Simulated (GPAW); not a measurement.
# A resonance of the Ge K edge of GeS (Pnma) against bond length

The cell was scaled uniformly, with the atoms at fixed fractional places, and the Ge K spectrum of atom 1 (2 S at 2.44 Å and 1 S at 2.45 Å (distorted pyramidal, site symmetry m) at V × 1) was computed each time (GPAW, PBE, full core hole (charged cell), 16-atom cell with 5.6 Å between holes, 5×5×3 k points, dipole transitions, Gaussian full width 1.96 eV up to 4 eV, rising linearly to 3.5 eV at 25 eV). One of the maxima over 12 eV that can be followed through the series is drawn at random; its energy counts from each run's own zero, the lowest empty level, and is refined by a parabola through three grid points.

| volume | nearest distance R (Å) | maximum (eV) |
| --- | --- | --- |
| V × 0.94 | 2.388 | ? |
| V × 0.97 | 2.413 | 15.33 |
| V × 1 | 2.438 | 14.97 |
| V × 1.03 | 2.462 | 14.61 |
| V × 1.06 | 2.485 | 14.25 |

A scattering resonance should follow E = a + b/R². Fit this to the given rows and predict the maximum at V × 0.94.

With x = 1/R²: 0.17175, 0.16824, 0.16498 and 0.16194 Å⁻², mean 0.16673; the mean of E is 14.790 eV. Σ(x − x̄)(E − Ē) = 0.005884 and Σ(x − x̄)² = 5.349e-05, so b = 110.0 eV Å² and a = 14.790 − 110.0 × 0.16673 = -3.55 eV. The line passes the given rows within 0.01 eV. At R = 2.388 Å, x = 0.17536 and E = 15.74 eV. The run gives 15.72 eV: the extrapolation misses by +0.02 eV, against a total move of 1.47 eV over the series. The offset a shouldn't be read as the rule's energy origin: the zero itself moves with volume. Over so small a range of R any smooth trend fits this form. The script folds with a Gaussian, whereas the core hole's own line is a Lorentzian, so the onset is too steep and the first peak too high. The holes are only 5.6 Å apart, so the shape is probably not converged with cell size; no larger cell was run here.

Wall times in the study that this comes from, which may hold more runs than are used here (GPAW, PBE, GeS, cutoff 430 eV), all on 4 MPI ranks of Arm Neoverse V1, shared host:

| run | atoms | k-mesh | spectrum's k-mesh | empty bands | core hole | wall time |
| --- | --- | --- | --- | --- | --- | --- |
| SCF | 8 | 3×7×6 | – | – | – | 35 s |
| core-level spectrum | 16 | 3×3×2 | 5×5×3 | 198 | FCH | 7.6 min |
| core-level spectrum | 16 | 3×3×2 | 5×5×3 | 186 | FCH | 6.7 min |
| core-level spectrum | 16 | 3×3×2 | 5×5×3 | 192 | FCH | 7.1 min |
| core-level spectrum | 16 | 3×3×2 | 5×5×3 | 204 | FCH | 8 min |
| core-level spectrum | 16 | 3×3×2 | 5×5×3 | 209 | FCH | 8.4 min |

[Hosts, paths, dates, database ids (printed as entryN), source tags and the programs' standing remarks are cut or masked in the printed files.]

[Lists of maxima count a maximum above −3 eV only where it reaches 4 % of the highest in the window and stands out from its surroundings by 2 % of it (1.5 % where it reaches 55 %); shoulders and weaker maxima are passed over, and of the rest the first, up to two pre-edge ones and the few strongest are named.]
